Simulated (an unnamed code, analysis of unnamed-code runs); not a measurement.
**Migration in LaOF (R-3m): V_O hop (4.0 Å), charge +2**

Aim: the barrier of one jump in LaOF (R-3m) at charge +2: V_O hop (4.0 Å). The model is a cell of 36 host atoms with 1 O taken out; O is the atom that moves.

Program: the unnamed code. Level of theory: plane-wave PAW DFT, PBEsol; nudged elastic band between two relaxed defect structures at fixed charge in a uniform background. Results are calculated unless marked as measured.

### Step 1. The starting structure

The cell holds 35 atoms: 12 La, 11 O and 12 F. Its edges and angles: a = 8.026 Å, b = 12.040 Å, c = 7.079 Å, α = 73.5°, β = 73.5°, γ = 60.0°. It derives from LaOF (space group R-3m). Nearest the centre at fractional (0.439, 0.626, 0.869): La8 at 1.32 Å, O15 at 2.01 Å, F34 at 2.07 Å, O10 at 2.10 Å, La25 at 3.12 Å, La13 at 3.12 Å, La26 at 3.13 Å, La14 at 3.13 Å. The cell carries charge +2.

The cell's shortest repeat is 7.1 Å.

### Step 2. Relaxation of the start point, charge +2

The ends come first: from an unrelaxed start the top is counted from too high an energy, and the barrier comes out too low. Small random displacements break the symmetry of the ideal sites, so that the defect can distort if it gains by it. The charge of +2 is set by the electron count, and a uniform background keeps the cell neutral.

qp2.start/input.yaml reads:

```yaml
crystal:
  lattice:
    - [-4.01323028, 6.95111875, 0.0]
    - [-12.03969085, 0.0, 0.0]
    - [-2.00661514, 1.15851979, 6.68937332]
  atoms:
    - { symbol: La, position: [0.12912111, 0.08608074, 0.22527337] }
    - { symbol: La, position: [0.37087889, 0.2472526, 0.77472663] }
    - { symbol: O, position: [0.1884472, 0.12563147, 0.86931681] }
    - { symbol: O, position: [0.3115528, 0.20770187, 0.13068319] }
    - { symbol: F, position: [0.06449263, 0.04299509, 0.6130442] }
    - { symbol: F, position: [0.43550737, 0.29033824, 0.3869558] }
    - { symbol: La, position: [0.12912111, 0.41941407, 0.22527337] }
    - { symbol: La, position: [0.37087889, 0.58058593, 0.77472663] }
    - { symbol: O, position: [0.1884472, 0.4589648, 0.86931681] }
    - { symbol: O, position: [0.3115528, 0.5410352, 0.13068319] }
    - { symbol: F, position: [0.06449263, 0.37632842, 0.6130442] }
    - { symbol: F, position: [0.43550737, 0.62367158, 0.3869558] }
    - { symbol: La, position: [0.12912111, 0.7527474, 0.22527337] }
    - { symbol: La, position: [0.37087889, 0.91391926, 0.77472663] }
    - { symbol: O, position: [0.1884472, 0.79229813, 0.86931681] }
    - { symbol: O, position: [0.3115528, 0.87436853, 0.13068319] }
    - { symbol: F, position: [0.06449263, 0.70966176, 0.6130442] }
    - { symbol: F, position: [0.43550737, 0.95700491, 0.3869558] }
    - { symbol: La, position: [0.62912111, 0.08608074, 0.22527337] }
    - { symbol: La, position: [0.87087889, 0.2472526, 0.77472663] }
    - { symbol: O, position: [0.6884472, 0.12563147, 0.86931681] }
    - { symbol: O, position: [0.8115528, 0.20770187, 0.13068319] }
    - { symbol: F, position: [0.56449263, 0.04299509, 0.6130442] }
    - { symbol: F, position: [0.93550737, 0.29033824, 0.3869558] }
    - { symbol: La, position: [0.62912111, 0.41941407, 0.22527337] }
    - { symbol: La, position: [0.87087889, 0.58058593, 0.77472663] }
    - { symbol: O, position: [0.8115528, 0.5410352, 0.13068319] }
    - { symbol: F, position: [0.56449263, 0.37632842, 0.6130442] }
    - { symbol: F, position: [0.93550737, 0.62367158, 0.3869558] }
    - { symbol: La, position: [0.62912111, 0.7527474, 0.22527337] }
    - { symbol: La, position: [0.87087889, 0.91391926, 0.77472663] }
    - { symbol: O, position: [0.6884472, 0.79229813, 0.86931681] }
    - { symbol: O, position: [0.8115528, 0.87436853, 0.13068319] }
    - { symbol: F, position: [0.56449263, 0.70966176, 0.6130442] }
    - { symbol: F, position: [0.93550737, 0.95700491, 0.3869558] }
total_charge: 2
basis:
  ecutwfc: 420
  xc_grid: 2
hamiltonian:
  xc: pbesol
kpoints:
  mp_grid: { grid: [1, 1, 1] }
scf:
  occupations: { method: fixed }
  max_iter: 100
output:
  forces: true
relax:
  f_tol: 0.02
  max_steps: 70
  random_displacement: { amplitude: 0.03, seed: 8199 }
```

The run is started by

```
$ dft run input.yaml --threads 4 --pin off --max-ram 7536MiB --backend cpu --events-out ev --progress --plain --runs-dir out
```

Numbers of over 12 decimals in the logs are rounded to 6 here.

The program printed:

```text
[... repeated set-up lines and file paths are left out, and long positions are rounded to six places ...]
The last accepted step is kept in <dir> (removed where the run ends without a failure and the disk answers)
Engine: dft, x86_64-unknown-linux-gnu
Pseudopotentials: kind: paw
Pseudopotential: La, paw, valence charge 11, recommended cutoff 420 eV (normal), La.paw
Pseudopotential: O, paw, valence charge 6, recommended cutoff 420 eV (normal), O.paw
Pseudopotential: F, paw, valence charge 7, recommended cutoff 420 eV (normal), F.paw
Functional definition: PBEsol
  exchange = pbesol_x
  correlation = pbesol_c
Crystal: 35 atoms, lattice volume = 559.829 Å³
Basis set: ecut = 420 eV, 10937 PW (Γ), exchange–correlation on 108×162×96 points (8 copies of the dense FFT grid, shifted against one another)
Bands: 175, of which v1, the nominal top of the filled ones, is band 140 counted from 1 (139 counted from 0)
Symmetry: 1 space group operations
k-points: 1
Non-local potential: La, projectors of the file, l = 0: 3, l = 1: 2, l = 2: 2, l = 3: 3
Non-local potential: O, projectors of the file, l = 0: 2, l = 1: 2, l = 2: 1
Non-local potential: F, projectors of the file, l = 0: 2, l = 1: 2, l = 2: 1
PAW form: soft (Blöchl's): semilocal exchange-correlation on the pseudo side does not see the compensation charge
PAW frozen core: La, regenerated for the run's functional, and the local potential with it (the file was generated under x = pbe(κ = 0.804, μ = 0.219515), c = pbe(β = 0.066725))
PAW frozen core: O, regenerated for the run's functional, and the local potential with it (the file was generated under x = pbe(κ = 0.804, μ = 0.219515), c = pbe(β = 0.066725))
PAW frozen core: F, regenerated for the run's functional, and the local potential with it (the file was generated under x = pbe(κ = 0.804, μ = 0.219515), c = pbe(β = 0.066725))
PAW one-centre angular grid: La, 590 points (default); XC on 64 Gauss nodes
PAW one-centre angular grid: O, 110 points (default); XC on 64 Gauss nodes
PAW one-centre angular grid: F, 110 points (default); XC on 64 Gauss nodes
Initial density: superposition of atomic densities (neutral atoms scaled as one to the charged cell's electrons: chi_scale 0, normalization atom), corrected by the library's trained network
Initial wavefunctions: pseudopotential atomic-orbital guess
Functional: x = pbesol(κ = 0.804, μ = 0.123457), c = pbesol(β = 0.046)
SCF iter   1: F=—  HF=-89802.905014 eV  |F-HF|=—  |Δ(HF+E_count)|=         —  Δρ=1.31e-2  dr2=4.39e0  ethr=1.77e-3  ⟨swp⟩=5.0  Hψ=622  notcnv=0  defer=33
preconditioner: auto → Resta (q_TF=auto, 2.431 Å⁻¹)  ε∞=4.6  [insulator: Δε(μ)=2.937 eV  Ē_g=13.276 eV  n_scr=134 (ndim 8)  ℏωp=25.1 eV  f_vac=0.064  ε∞_Penn≈4.6]
SCF iter   2: F=—  HF=-89801.959323 eV  |F-HF|=—  |Δ(HF+E_count)|=   9.46e-1  Δρ=7.80e-3  dr2=1.53e0  ethr=1.57e-3  ⟨swp⟩=5.0  Hψ=300  notcnv=0  defer=32
SCF iter   3: F=—  HF=-89801.588153 eV  |F-HF|=—  |Δ(HF+E_count)|=   3.71e-1  Δρ=9.45e-3  dr2=4.31e-1  ethr=5.48e-4  ⟨swp⟩=4.0  Hψ=260  notcnv=0  defer=32
SCF iter   4: F=—  HF=-89801.501144 eV  |F-HF|=—  |Δ(HF+E_count)|=   8.70e-2  Δρ=1.94e-3  dr2=2.88e-2  ethr=1.54e-4  ⟨swp⟩=3.0  Hψ=319  notcnv=0  defer=33
SCF iter   5: F=—  HF=-89801.509782 eV  |F-HF|=—  |Δ(HF+E_count)|=   8.64e-3  Δρ=1.97e-3  dr2=2.18e-2  ethr=1.03e-5  ⟨swp⟩=3.0  Hψ=285  notcnv=0  defer=33
SCF iter   6: F=—  HF=-89801.507451 eV  |F-HF|=—  |Δ(HF+E_count)|=   2.33e-3  Δρ=3.72e-4  dr2=1.18e-3  ethr=7.79e-6  ⟨swp⟩=3.0  Hψ=264  notcnv=0  defer=33
SCF iter   7: F=—  HF=-89801.509301 eV  |F-HF|=—  |Δ(HF+E_count)|=   1.85e-3  Δρ=1.22e-4  dr2=2.47e-4  ethr=4.22e-7  ⟨swp⟩=3.0  Hψ=319  notcnv=0  defer=33
SCF iter   8: F=—  HF=-89801.509277 eV  |F-HF|=—  |Δ(HF+E_count)|=   2.43e-5  Δρ=8.31e-5  dr2=3.53e-5  ethr=8.81e-8  ⟨swp⟩=2.0  Hψ=250  notcnv=0  defer=33
SCF iter   9: F=-89801.509274 eV  HF=-89801.509273 eV  |F-HF|=6.37e-7  |Δ(HF+E_count)|=   3.20e-6  Δρ=2.27e-5  dr2=3.08e-6  ethr=3.57e-9  ⟨swp⟩=5.0  Hψ=604  notcnv=0
SCF 1 converged in 9 iterations: F = -89801.509274 eV  dr2 = 3.08e-6
  greatest PAW one-centre occupation: 0.973 electrons in one spin orbital (limit 2), on the La atom at site 30 (counted from 0), in its partial waves of l = 0
relax step   1: F+E_penalty+E_count = -89801.50927412 eV  Δ(F+E_penalty+E_count) = +0.000e0 eV  max|allowed force component| = 3.100e0 eV/Å  Δτ_max = 0.0000 Å  (9 SCF iters, dr2 threshold 1.00e-5 eV, accepted)
[... the SCF cycles and remarks between the steps are left out from here to the last step ...]
relax step   2: F+E_penalty+E_count = -89803.44066995 eV  Δ(F+E_penalty+E_count) = -1.931e0 eV  max|allowed force component| = 9.480e-1 eV/Å  Δτ_max = 0.1949 Å  (8 SCF iters, dr2 threshold 1.00e-4 eV, accepted)
relax step   3: F+E_penalty+E_count = -89803.89212471 eV  Δ(F+E_penalty+E_count) = -4.515e-1 eV  max|allowed force component| = 3.437e-1 eV/Å  Δτ_max = 0.2000 Å  (6 SCF iters, dr2 threshold 5.62e-5 eV, accepted)
relax step   4: F+E_penalty+E_count = -89803.75055362 eV  Δ(F+E_penalty+E_count) = +1.416e-1 eV  max|allowed force component| = 7.335e-1 eV/Å  Δτ_max = 0.2000 Å  (8 SCF iters, dr2 threshold 1.11e-5 eV, rejected (line search))
relax step   5: F+E_penalty+E_count = -89803.95300054 eV  Δ(F+E_penalty+E_count) = -6.088e-2 eV  max|allowed force component| = 1.164e-1 eV/Å  Δτ_max = 0.0611 Å  (10 SCF iters, accepted)
relax step   6: F+E_penalty+E_count = -89803.92553281 eV  Δ(F+E_penalty+E_count) = +2.747e-2 eV  max|allowed force component| = 2.022e-1 eV/Å  Δτ_max = 0.0776 Å  (7 SCF iters, dr2 threshold 1.55e-6 eV, rejected (line search))
relax step   7: F+E_penalty+E_count = -89803.95914588 eV  Δ(F+E_penalty+E_count) = -6.145e-3 eV  max|allowed force component| = 6.601e-2 eV/Å  Δτ_max = 0.0188 Å  (9 SCF iters, accepted)
relax step   8: F+E_penalty+E_count = -89803.96008046 eV  Δ(F+E_penalty+E_count) = -9.346e-4 eV  max|allowed force component| = 5.228e-2 eV/Å  Δτ_max = 0.0109 Å  (6 SCF iters, dr2 threshold 5.00e-7 eV, accepted)
relax step   9: F+E_penalty+E_count = -89803.95735730 eV  Δ(F+E_penalty+E_count) = +2.723e-3 eV  max|allowed force component| = 8.924e-2 eV/Å  Δτ_max = 0.0362 Å  (6 SCF iters, dr2 threshold 8.79e-7 eV, rejected (line search))
relax step  10: F+E_penalty+E_count = -89803.95657857 eV  Δ(F+E_penalty+E_count) = +3.502e-3 eV  max|allowed force component| = 1.214e-1 eV/Å  Δτ_max = 0.0181 Å  (7 SCF iters, rejected (line search))
SCF iter   1: F=—  HF=-89803.962035 eV  |F-HF|=—  |Δ(HF+E_count)|=         —  Δρ=9.94e-4  dr2=5.09e-3  ethr=1.53e-5  ⟨swp⟩=4.0  Hψ=326  notcnv=0  defer=33
SCF iter   2: F=—  HF=-89803.960634 eV  |F-HF|=—  |Δ(HF+E_count)|=   1.40e-3  Δρ=4.85e-4  dr2=1.28e-3  ethr=1.82e-6  ⟨swp⟩=4.0  Hψ=313  notcnv=0  defer=33
SCF iter   3: F=—  HF=-89803.960226 eV  |F-HF|=—  |Δ(HF+E_count)|=   4.08e-4  Δρ=2.24e-4  dr2=2.45e-4  ethr=4.58e-7  ⟨swp⟩=2.0  Hψ=261  notcnv=0  defer=33
SCF iter   4: F=—  HF=-89803.960194 eV  |F-HF|=—  |Δ(HF+E_count)|=   3.16e-5  Δρ=5.75e-5  dr2=1.47e-5  ethr=8.75e-8  ⟨swp⟩=2.0  Hψ=259  notcnv=0  defer=33
SCF iter   5: F=—  HF=-89803.960902 eV  |F-HF|=—  |Δ(HF+E_count)|=   7.08e-4  Δρ=1.62e-5  dr2=1.22e-6  ethr=5.26e-9  ⟨swp⟩=2.0  Hψ=275  notcnv=0  defer=28
SCF iter   6: F=—  HF=-89803.960903 eV  |F-HF|=—  |Δ(HF+E_count)|=   2.72e-7  Δρ=9.19e-6  dr2=3.52e-7  ethr=4.34e-10  ⟨swp⟩=2.0  Hψ=275  notcnv=0  defer=28
SCF iter   7: F=-89803.960903 eV  HF=-89803.960903 eV  |F-HF|=1.16e-8  |Δ(HF+E_count)|=   4.74e-8  Δρ=2.09e-6  dr2=2.36e-8  ethr=3.57e-11  ⟨swp⟩=3.0  Hψ=597  notcnv=0
SCF 11 converged in 7 iterations: F = -89803.960903 eV  dr2 = 2.36e-8
relax step  11: F+E_penalty+E_count = -89803.96090262 eV  Δ(F+E_penalty+E_count) = -8.222e-4 eV  max|allowed force component| = 7.024e-3 eV/Å  Δτ_max = 0.0075 Å  (7 SCF iters, accepted)
SCF converged after 7 iterations
Free energy (F): -89803.960903 eV
Harris-Foulkes:  -89803.960903 eV  (|F-HF|=1.16e-8)
Internal energy: -89803.960903 eV  (E = F + TS)
E sigma→0 (E₀):  -89803.960903 eV
Fermi energy:    8.208108 eV
--- Per-component energies (eV) ---
  E_band       = -525.162753
  E_kinetic    = 6696.864765
  E_local      = -14562.960979  (includes V_loc(G=0)·N_el)
  E_nonlocal   = 2586.812747
  E_hartree    = 5368.221583
  E_xc         = -3405.062751
  E_vxc        = -4011.925095  (∫ρ·V_xc dr)
  E_paw        = -67949.043685  (= ΣΔE_a)
  E_vpaw       = -1970.445340  (= ΣTr[D̂ρ^β])
  E_aug_tail   = 0.050944  (compensation charges beyond the density's cutoff)
  E_ewald      = -18541.775119
  E_core_change = 2.931592  (= ΣΔE_core)
  E_smearing   = -0.000000  (= −TS)
  E_closure    = -0.000000  (closes the sum)
  E_deformation_potential = 37.512472  (in the stress; not in F)
  Σ components = -89803.960903   (vs F -89803.960903, Δ=0.00e0)
--- Forces (eV/Å), atoms counted from 1 ---
  atom   1  La    -0.00450680    -0.00344427    -0.00009070
  atom   2  La     0.00103580     0.00269904     0.00046144
  atom   3  O      0.00087101     0.00236808     0.00247529
  atom   4  O      0.00180346     0.00014659     0.00068118
  atom   5  F      0.00142962    -0.00013403    -0.00130143
  atom   6  F      0.00307176     0.00076826     0.00304967
  atom   7  La    -0.00478052    -0.00415442     0.00230316
  atom   8  La     0.00550905     0.00476613    -0.00536554
  atom   9  O      0.00188906    -0.00612841    -0.00017454
  atom  10  O     -0.00147679    -0.00041286     0.00248436
  atom  11  F      0.00001449    -0.00069377    -0.00000569
  atom  12  F     -0.00169263     0.00065412    -0.00034264
  atom  13  La    -0.00311369     0.00027846     0.00138541
  atom  14  La     0.00178501     0.00143000     0.00162394
  atom  15  O     -0.00030561    -0.00026659    -0.00117528
  atom  16  O     -0.00226201    -0.00190309    -0.00532706
  atom  17  F      0.00097076    -0.00193275    -0.00018171
  atom  18  F      0.00005692    -0.00149334     0.00112120
  atom  19  La    -0.00595937     0.00024968     0.00022873
  atom  20  La    -0.00702343    -0.00334254     0.00010647
  atom  21  O     -0.00017208    -0.00369686     0.00115559
  atom  22  O      0.00259711     0.00449244    -0.00095099
  atom  23  F      0.00267260    -0.00021274     0.00250416
  atom  24  F     -0.00155995    -0.00269829    -0.00418602
  atom  25  La    -0.00093811     0.00215936     0.00101095
  atom  26  La     0.00423946     0.00014035    -0.00248702
  atom  27  O     -0.00064678     0.00151868    -0.00215951
  atom  28  F      0.00231376     0.00205629    -0.00057806
  atom  29  F      0.00306995    -0.00321802     0.00154908
  atom  30  La    -0.00075292     0.00331541     0.00102626
  atom  31  La    -0.00011907    -0.00218565     0.00043499
  atom  32  O     -0.00091511     0.00057174     0.00387231
  atom  33  O      0.00147093     0.00024565    -0.00517350
  atom  34  F      0.00140406     0.00647934     0.00428290
  atom  35  F      0.00003084     0.00155585    -0.00217191
  max |Σ_I F_I| component: 8.55e-5 eV/Å
--- Relaxed structure (11 steps of the walk, 7 accepted, 0 SCFs on fresh bases) ---
  F+E_penalty+E_count = -89803.96090262 eV   max|allowed force component| = 7.024e-3 eV/Å
  atoms:
    - { symbol: La, position: [0.133463, 0.082611, 0.223945] }
    - { symbol: La, position: [0.368644, 0.247009, 0.780077] }
    - { symbol: O, position: [0.195484, 0.119927, 0.870128] }
    - { symbol: O, position: [0.309706, 0.209953, 0.131337] }
    - { symbol: F, position: [0.067288, 0.039960, 0.612104] }
    - { symbol: F, position: [0.419935, 0.298512, 0.406107] }
    - { symbol: La, position: [0.131549, 0.416585, 0.220979] }
    - { symbol: La, position: [0.346445, 0.594165, 0.768756] }
    - { symbol: O, position: [0.186537, 0.462550, 0.868108] }
    - { symbol: O, position: [0.341038, 0.534709, 0.111999] }
    - { symbol: F, position: [0.023725, 0.385026, 0.640847] }
    - { symbol: F, position: [0.430928, 0.625880, 0.391463] }
    - { symbol: La, position: [0.130522, 0.754181, 0.217220] }
    - { symbol: La, position: [0.377057, 0.911968, 0.771793] }
    - { symbol: O, position: [0.185039, 0.793684, 0.866474] }
    - { symbol: O, position: [0.313418, 0.874069, 0.126824] }
    - { symbol: F, position: [0.059955, 0.713254, 0.607380] }
    - { symbol: F, position: [0.438805, 0.952182, 0.386738] }
    - { symbol: La, position: [0.629202, 0.084681, 0.225905] }
    - { symbol: La, position: [0.890256, 0.228248, 0.769967] }
    - { symbol: O, position: [0.688378, 0.124765, 0.868204] }
    - { symbol: O, position: [0.796805, 0.229219, 0.115206] }
    - { symbol: F, position: [0.561938, 0.045047, 0.609809] }
    - { symbol: F, position: [0.941616, 0.286778, 0.392425] }
    - { symbol: La, position: [0.623388, 0.414728, 0.266591] }
    - { symbol: La, position: [0.881514, 0.590221, 0.765274] }
    - { symbol: O, position: [0.801840, 0.534890, 0.112503] }
    - { symbol: F, position: [0.578822, 0.385260, 0.638432] }
    - { symbol: F, position: [0.946443, 0.619246, 0.373657] }
    - { symbol: La, position: [0.629886, 0.750683, 0.221726] }
    - { symbol: La, position: [0.863839, 0.919123, 0.773172] }
    - { symbol: O, position: [0.693141, 0.790469, 0.869174] }
    - { symbol: O, position: [0.807884, 0.877467, 0.129683] }
    - { symbol: F, position: [0.578949, 0.687696, 0.628256] }
    - { symbol: F, position: [0.935562, 0.961638, 0.378966] }
```

The job ended after 17 s (4 threads of Intel Xeon Platinum 8488C (Sapphire Rapids), shared host; peak memory 0.75 GiB; 58 s of CPU time).

Step by step:

| step | energy less that of the first step (eV) | largest force component (eV/Å) |
| --- | --- | --- |
| 1 | 0.0000 | 3.0996 |
| 2 | -1.9314 | 0.9480 |
| 3 | -2.3829 | 0.3437 |
| 4 | -2.2413 | 0.7335 |
| 5 | -2.4437 | 0.1164 |
| 6 | -2.4163 | 0.2022 |
| 7 | -2.4499 | 0.0660 |
| 8 | -2.4508 | 0.0523 |
| 9 | -2.4481 | 0.0892 |
| 10 | -2.4473 | 0.1214 |
| 11 | -2.4516 | 0.0070 |

Relaxation steps 4, 6, 9, 10 were tried and not accepted.

The atoms that moved most (Å, from the sites as typed, ahead of the random displacement, the mean shift of all atoms taken out):

| atom | dx | dy | dz | length |
| --- | --- | --- | --- | --- |
| F11 | 0.005 | -0.251 | 0.184 | 0.311 |
| F28 | -0.214 | 0.129 | 0.168 | 0.301 |
| La25 | -0.001 | 0.008 | 0.274 | 0.274 |
| F34 | 0.178 | 0.118 | 0.100 | 0.236 |
| O22 | -0.167 | -0.120 | -0.106 | 0.231 |
| O10 | -0.003 | 0.183 | -0.127 | 0.223 |
| O27 | 0.152 | -0.088 | -0.124 | 0.215 |
| La20 | 0.163 | 0.129 | -0.034 | 0.211 |

Final coordinates:

```xyz
35
Lattice="-4.0132 6.9511 0.0000 -12.0397 0.0000 0.0000 -2.0066 1.1585 6.6894" Properties=species:S:1:pos:R:3 pbc="T T T"
La   -1.9796    1.1872    1.4981
La   -6.0187    3.4662    5.2182
O    -3.9744    2.3669    5.8206
O    -4.0342    2.3050    0.8786
F    -1.9794    1.1769    4.0946
F    -6.0942    3.3895    2.7166
La   -5.9869    1.1704    1.4782
La  -10.0865    3.2988    5.1425
O    -8.0595    2.3024    5.8071
O    -8.0311    2.5004    0.7492
F    -6.0167    0.9074    4.2869
F   -10.0503    3.4490    2.6186
La  -10.0398    1.1589    1.4531
La  -14.0417    3.5151    5.1628
O   -12.0370    2.2901    5.7962
O   -12.0358    2.3255    0.8484
F   -10.0467    1.1204    4.0630
F   -14.0010    3.4982    2.5870
La   -3.9980    4.6354    1.5112
La   -7.8659    7.0803    5.1506
O    -6.0069    5.7908    5.8077
O    -6.1887    5.6722    0.7707
F    -4.0212    4.6126    4.0792
F    -8.0191    6.9999    2.6251
La   -8.0299    4.6421    1.7833
La  -12.1794    7.0141    5.1192
O    -9.8836    5.7040    0.7526
F    -8.2424    4.7631    4.2707
F   -12.0036    7.0117    2.4995
La  -12.0108    4.6353    1.4832
La  -16.0842    6.9004    5.1720
O   -14.0428    5.8251    5.8142
O   -14.0669    5.7659    0.8675
F   -11.8638    4.7522    4.2026
F   -16.0929    6.9422    2.5350
```

Neighbours of O15 at the end:

| atom | distance (Å) |
| --- | --- |
| La8 | 2.291 |
| La13 | 2.346 |
| La31 | 2.423 |
| La14 | 2.433 |
| F5 | 2.840 |
| F17 | 2.887 |
| O33 | 2.910 |
| O16 | 2.912 |
| O10 | 2.927 |
| F34 | 2.938 |

This step gave:

- free energy: -89803.9609 eV
- r.m.s. move of the farther half of the atoms: 0.1112 Å
- largest move from the ideal geometry of this structure, a common shift of the far atoms taken out: 0.2958 Å

The relaxation gained 2.452 eV and ended with a largest force component of 0.0070 eV/Å.

[end of part 1 of 3]

[Logs are printed without paths, hosts, clocks, repeated set-up lines and the standing remarks that a program may print on its own settings, such as how far it seeks lower states.]

[Hosts, paths, dates, database ids (printed as entryN), source tags and the programs' standing remarks are cut or masked in the printed files.]
